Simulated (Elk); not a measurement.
**HfC: convergence and level of theory in optics**

Aim: to see which settings the spectrum of HfC depends on, and what each costs. The cell comes from an older database entry, whose edges can differ from later determinations, mostly by under a per cent.

Calculated with Elk 11.2.3 (patched build); DFT, LDA, all-electron APW+lo, Dirac cores, scalar-relativistic bands, independent-particle optical response without local fields.

This is a report of a sequence of runs, with most program output left out.

The database entry behind the starting cell differs from later determinations by our own check (about 0.2 % long), so it need not match the best structure at ambient conditions.

## Step 1: Starting point

Symmetry: Fm-3m, No. 225, cubic system. Conventional cell: a = 4.650 Å, b = 4.650 Å, c = 4.650 Å, α = 90.00°, β = 90.00°, γ = 90.00°. Nearest to Hf lie 6 C at 2.33 Å. Nearest to C lie 6 Hf at 2.33 Å. Farther neighbours are not listed.

## Step 2: Ground state

The self-consistent density comes first; it also tells whether there is a gap, which decides the occupations and the need for a Drude term.

This step: DFT, LDA, all-electron APW+lo, Dirac cores, scalar-relativistic bands, ground state (Elk 11.2.3 (patched build)).

Input file elk.in:

```
tasks
  0
  120

xctype
  3

nempty
  12

lorbcnd
  .true.

rgkmax
  7.0

swidth
  0.0018375

maxscl
  100

epsengy
  1e-05

sppath
  './'

avec
  0.000000000000 4.393613239755 4.393613239755
  4.393613239755 0.000000000000 4.393613239755
  4.393613239755 4.393613239755 0.000000000000

atoms
  2
  'Hf.in'
  1
  0.500000000000 0.500000000000 0.500000000000   0.000 0.000 0.000
  'C.in'
  1
  0.000000000000 0.000000000000 0.000000000000   0.000 0.000 0.000

ngridk
  12 12 12
```

Command:

```console
OMP_NUM_THREADS=4 elk
```

It took 8.7 s on 4 threads of Arm Neoverse V2, shared host; peak memory 0.08 GiB; 28 s of CPU time.

Numbers from this step:

| Quantity | Value |
| --- | --- |
| total energy | -15127 Ha |
| Fermi energy | 10.35 eV |
| DOS at the Fermi level | 0.2907 states/eV/cell |

There are states at the Fermi level within the smearing, so the occupations stay smeared and the carriers get a Drude term.

## Step 3: Independent particles

The spectrum is a sum over vertical transitions between filled and empty bands at the fixed density, so many empty bands are needed.

This step: DFT, LDA, all-electron APW+lo, Dirac cores, scalar-relativistic bands, independent-particle optical response without local fields (Elk 11.2.3 (patched build)).

Changes to elk.in since step 2:

```diff
@@ -1,4 +1,9 @@
 tasks
-  0
-  120
+  121
+
+optcomp
+  1 1
+
+intraband
+  .true.
 
@@ -17,9 +22,7 @@
 swidth
-  0.0018375
+  0.0055124
 
-maxscl
-  100
-
-epsengy
-  1e-05
+wplot
+  400 100 0
+  0.0 0.58799
```

Command:

```console
OMP_NUM_THREADS=4 elk
```

The job ended after 2.2 s (4 threads; peak memory 0.04 GiB; 8.7 s of CPU time).

Numbers from this step:

| Item | Value |
| --- | --- |
| Drude plasma energy, first axis | 3.386 eV |

Sum at mesh points, not converged in k. The Im ε, E ∥ x by photon energy; read off at these points:

photon energy (eV), Im ε, E ∥ x and a bar:
```
      0.5         97 ##############################
      1.0         22 ######
      1.5         21 ######
      2.0         14 ####
      2.5         10 ###
      3.0         12 ###
      3.5         10 ###
      4.0          9 ###
      4.5         10 ###
      5.0         10 ###
      5.5          8 ##
      6.0          9 ###
      6.5          7 ##
      7.0          8 ##
      7.5          7 ##
      8.0          6 ##
      8.5          6 #
      9.0          6 ##
      9.5          5 #
     10.0          5 #
     10.5          5 #
     11.0          5 #
     11.5          4 #
     12.0          3 #
     12.5          2 
     13.0          2 
     13.5          2 
     14.0          1 
     14.5          1 
     15.0          1 
     15.5          1
```

The Im ε, E ∥ x has its highest peak at 0.440 eV.

## Step 4: Ground state with PBE

The potential changes, so the ground state is converged anew from the last density.

This step: DFT, PBE, all-electron APW+lo, Dirac cores, scalar-relativistic bands, ground state (Elk 11.2.3 (patched build)).

Changes to elk.in since step 3:

```diff
@@ -1,12 +1,7 @@
 tasks
-  121
-
-optcomp
-  1 1
-
-intraband
-  .true.
+  1
+  120
 
 xctype
-  3
+  20
 
@@ -22,7 +17,9 @@
 swidth
-  0.0055124
+  0.0018375
 
-wplot
-  400 100 0
-  0.0 0.58799
+maxscl
+  100
+
+epsengy
+  1e-05
```

Command:

```console
OMP_NUM_THREADS=4 elk
```

The job ended after 12 s (4 threads; peak memory 0.1 GiB; 36 s of CPU time).

Read-outs, printed or worked out from the files:

* total energy: -15136 Ha
* Fermi energy: 10.66 eV
* DOS at the Fermi level: 0.2665 states/eV/cell

## Step 5: Functional PBE

Another local or semilocal functional on the same cell shows how much of the result is the choice of functional.

This step: DFT, PBE, all-electron APW+lo, Dirac cores, scalar-relativistic bands, independent-particle optical response without local fields (Elk 11.2.3 (patched build)).

Changes to elk.in since step 4:

```diff
@@ -1,4 +1,9 @@
 tasks
-  1
-  120
+  121
+
+optcomp
+  1 1
+
+intraband
+  .true.
 
@@ -17,9 +22,7 @@
 swidth
-  0.0018375
+  0.0055124
 
-maxscl
-  100
-
-epsengy
-  1e-05
+wplot
+  400 100 0
+  0.0 0.58799
```

Command:

```console
OMP_NUM_THREADS=4 elk
```

It took 2.4 s on 4 threads; peak memory 0.04 GiB.

Numbers from this step:

```
Drude plasma energy, first axis : 3.392 eV
```

The runs together. Im ε against photon energy; read off at these points:

```
photon energy (eV)  base run  functional PBE
               0.5      97.3            89.9
               1.0      21.9            22.9
               1.5      21.3            18.8
               2.0      14.3            13.7
               2.5      10.4            9.79
               3.0      12.4            11.3
               3.5      10.0            9.99
               4.0      9.34            9.71
               4.5      10.3            8.87
               5.0      10.1            8.99
               5.5      7.82            7.82
               6.0      9.32            9.06
               6.5      7.29            7.48
               7.0      7.68            7.31
               7.5      7.22            7.93
               8.0      6.46            6.66
               8.5      6.01            5.67
               9.0      6.30            6.44
               9.5      5.12            5.22
              10.0      5.42            5.32
              10.5      4.62            4.57
              11.0      5.12            4.72
              11.5      4.47            4.31
              12.0      3.03            3.25
              12.5      2.18            2.18
              13.0      1.73            1.88
              13.5      1.61            1.68
              14.0      1.41            1.31
              14.5      1.42            1.44
              15.0      1.29            1.31
              15.5      1.23            1.28
```

The Drude plasma energy along the first axis stays at 3.39 eV, at 1.3 times the base run's time with the bands' step included (this step alone took 2.4 s, against 2.2 s).

## Step 6: Ground state with TB-mBJ

This step: DFT, mBJ, all-electron APW+lo, Dirac cores, scalar-relativistic bands, ground state (Elk 11.2.3 (patched build)).

Changes to elk.in since step 5:

```diff
@@ -1,12 +1,10 @@
 tasks
-  121
-
-optcomp
-  1 1
-
-intraband
-  .true.
+  1
+  120
 
 xctype
-  20
+  100 208 12
+
+metagga
+  .true.
 
@@ -22,7 +20,9 @@
 swidth
-  0.0055124
+  0.0018375
 
-wplot
-  400 100 0
-  0.0 0.58799
+maxscl
+  100
+
+epsengy
+  1e-05
```

Command:

```console
OMP_NUM_THREADS=4 elk
```

The job ended after 54 s (4 threads; peak memory 0.19 GiB; 3 min of CPU time).

This step gave:

```
Fermi energy           : 11.09 eV
DOS at the Fermi level : 0.2231 states/eV/cell
```

## Step 7: Functional TB-mBJ

The TB-mBJ potential is a meta-GGA potential fitted to gaps; it has no energy functional, so it serves for bands and spectra only.

This step: DFT, mBJ, all-electron APW+lo, Dirac cores, scalar-relativistic bands, independent-particle optical response without local fields (Elk 11.2.3 (patched build)).

Changes to elk.in since step 6:

```diff
@@ -1,4 +1,9 @@
 tasks
-  1
-  120
+  121
+
+optcomp
+  1 1
+
+intraband
+  .true.
 
@@ -20,9 +25,7 @@
 swidth
-  0.0018375
+  0.0055124
 
-maxscl
-  100
-
-epsengy
-  1e-05
+wplot
+  400 100 0
+  0.0 0.58799
```

Command:

```console
OMP_NUM_THREADS=4 elk
```

Elapsed: 2.6 s, on 4 threads; peak memory 0.04 GiB.

Numbers from this step:

| Item | Value |
| --- | --- |
| Drude plasma energy, first axis | 3.418 eV |

TB-mBJ gaps from this build of Elk lie 0.1 to 0.25 eV off published all-electron values in test cases.

The Im ε has structure finer than the step of the table below, so its rows give means over 0.5 eV, whole bins alone (the curve runs from 0.32 to 16.0 eV). Peaks (eV: height): base run 0.44: 107; functional TB-mBJ 0.64: 46.5, 1.92: 18.0.

The runs together. Table of Im ε by photon energy; means over each step:

```
photon energy (eV)  base run  functional TB-mBJ
               1.0      26.9               28.3
               1.5      20.0               13.3
               2.0      14.6               15.0
               2.5      10.8               8.60
               3.0      12.1               8.84
               3.5      10.0               9.51
               4.0      8.85               7.93
               4.5      9.65               7.89
               5.0      9.35               8.51
               5.5      7.71               7.91
               6.0      8.79               7.74
               6.5      7.55               7.47
               7.0      7.65               6.75
               7.5      7.21               7.55
               8.0      6.55               6.90
               8.5      6.31               6.29
               9.0      6.31               6.62
               9.5      5.40               5.97
              10.0      5.19               5.59
              10.5      4.75               4.57
              11.0      5.20               4.79
              11.5      4.54               4.79
              12.0      3.16               4.06
              12.5      2.24               2.64
              13.0      1.89               2.06
              13.5      1.65               1.60
              14.0      1.47               1.60
              14.5      1.48               1.33
              15.0      1.29               1.32
              15.5      1.24               1.27
```

The Drude plasma energy along the first axis goes from 3.39 to 3.42 eV, at 5.2 times the base run's time with the bands' step included (this step alone took 2.6 s, against 2.2 s).

## Step 8: Ground state with TB-mBJ and spin-orbit coupling

This step: DFT, mBJ, all-electron APW+lo, Dirac cores, scalar-relativistic bands with second-variational spin-orbit coupling, ground state (Elk 11.2.3 (patched build)).

Changes to elk.in since step 7:

```diff
@@ -1,9 +1,4 @@
 tasks
-  121
-
-optcomp
-  1 1
-
-intraband
-  .true.
+  1
+  120
 
@@ -24,8 +19,16 @@
 
+spinorb
+  .true.
+
+cmagz
+  .true.
+
 swidth
-  0.0055124
+  0.0018375
 
-wplot
-  400 100 0
-  0.0 0.58799
+maxscl
+  100
+
+epsengy
+  1e-05
```

Command:

```console
OMP_NUM_THREADS=4 elk
```

The job ended after 3.2 min (4 threads; peak memory 0.53 GiB; 12 min of CPU time).

Read-outs, printed or worked out from the files:

* Fermi energy: 11.13 eV
* DOS at the Fermi level: 0.2400 states/eV/cell
* total moment: 2.78e-22 μB

## Step 9: Spin-orbit coupling, TB-mBJ

Does spin-orbit coupling matter here? It needs spinor wave functions, so it costs several times more.

This step: DFT, mBJ, all-electron APW+lo, Dirac cores, scalar-relativistic bands with second-variational spin-orbit coupling, independent-particle optical response without local fields (Elk 11.2.3 (patched build)).

Changes to elk.in since step 8:

```diff
@@ -1,4 +1,9 @@
 tasks
-  1
-  120
+  121
+
+optcomp
+  1 1
+
+intraband
+  .true.
 
@@ -26,9 +31,7 @@
 swidth
-  0.0018375
+  0.0055124
 
-maxscl
-  100
-
-epsengy
-  1e-05
+wplot
+  400 100 0
+  0.0 0.58799
```

Command:

```console
OMP_NUM_THREADS=4 elk
```

Wall time 8.4 s (4 threads); peak memory 0.04 GiB.

Numbers from this step:

* Drude plasma energy, first axis: 3.268 eV

TB-mBJ gaps from this build of Elk lie 0.1 to 0.25 eV off published all-electron values in test cases.

The Im ε has structure finer than the step of the table below, so its rows give means over 0.5 eV, whole bins alone (the curve runs from 0.32 to 16.0 eV). Peaks (eV: height): functional TB-mBJ 0.64: 46.5, 1.92: 18.0; spin-orbit coupling, TB-mBJ 0.68: 49.6, 1.88: 19.5.

The runs together. The Im ε by photon energy; means over each step:

```
photon energy (eV)  functional TB-mBJ  spin-orbit coupling, TB-mBJ
               1.0               28.3                         30.3
               1.5               13.3                         14.0
               2.0               15.0                         15.7
               2.5               8.60                         8.80
               3.0               8.84                         9.17
               3.5               9.51                         9.56
               4.0               7.93                         8.14
               4.5               7.89                         8.00
               5.0               8.51                         8.70
               5.5               7.91                         7.81
               6.0               7.74                         7.81
               6.5               7.47                         7.33
               7.0               6.75                         6.98
               7.5               7.55                         7.63
               8.0               6.90                         6.65
               8.5               6.29                         6.48
               9.0               6.62                         6.55
               9.5               5.97                         6.11
              10.0               5.59                         5.43
              10.5               4.57                         4.78
              11.0               4.79                         4.88
              11.5               4.79                         4.59
              12.0               4.06                         3.96
              12.5               2.64                         2.60
              13.0               2.06                         2.06
              13.5               1.60                         1.58
              14.0               1.60                         1.61
              14.5               1.33                         1.33
              15.0               1.32                         1.31
              15.5               1.27                         1.31
```

Against “functional TB-mBJ”: The Drude plasma energy along the first axis goes from 3.42 to 3.27 eV, at 3.6 times that run's time with the bands' step included (this step alone took 8.4 s, against 2.6 s).

## Step 10: Cost and result

Times include the step that made the bands; memory is that of the last step alone.

Times are for 4 threads of Arm Neoverse V2, shared host. Results by setting:

```
no.                          run  Drude plasma energy, first axis (eV)     time  memory (GiB)
  1        independent particles                                 3.386     11 s          0.04
  2               functional PBE                                 3.392     14 s          0.04
  3            functional TB-mBJ                                 3.418     57 s          0.04
  4  spin-orbit coupling, TB-mBJ                                 3.268  3.4 min          0.04
```

## Step 11: What came out

| Quantity | Value |
| --- | --- |
| Drude plasma energy, first axis | 3.39 eV |

In words: The Drude plasma energy along the first axis moves most in “spin-orbit coupling, TB-mBJ, against functional TB-mBJ” (-4 %). It changes by under 1 % in “functional TB-mBJ” and “functional PBE”. Along x the bare Drude plasma energy is 3.4 eV; Re ε first rises through zero at 0.32 eV, far lower, because interband transitions screen the carriers. Im ε is 98 there, so the loss peak at that energy is weak. Across the runs of step 10 the Drude plasma energy, first axis runs from 3.27 eV (spin-orbit coupling, TB-mBJ) to 3.42 eV (functional TB-mBJ), while the wall time spans a factor of 19. The carriers' damping of 0.15 eV is typed, not computed; at 0.8 eV the carriers give 8 % of Im ε along the first axis; the rest comes from the sum over bands, which at low energy also holds close bands and the noise of the mesh. Spin-orbit coupling is left out of the base run although heavy atoms are present. In the base run the sum runs over mesh points 0.20 Å⁻¹ apart with no interpolation, so peaks are partly noise of the mesh, and the Drude plasma energy, a sum over the Fermi surface, isn't converged.

[Machine, clock and banner lines and Python warnings are left out of the logs.]

[Logs are printed without paths, hosts, clocks, repeated set-up lines and the standing remarks that a program may print on its own settings, such as how far it seeks lower states.]

[Hosts, paths, dates, database ids (printed as entryN), source tags and the programs' standing remarks are cut or masked in the printed files.]
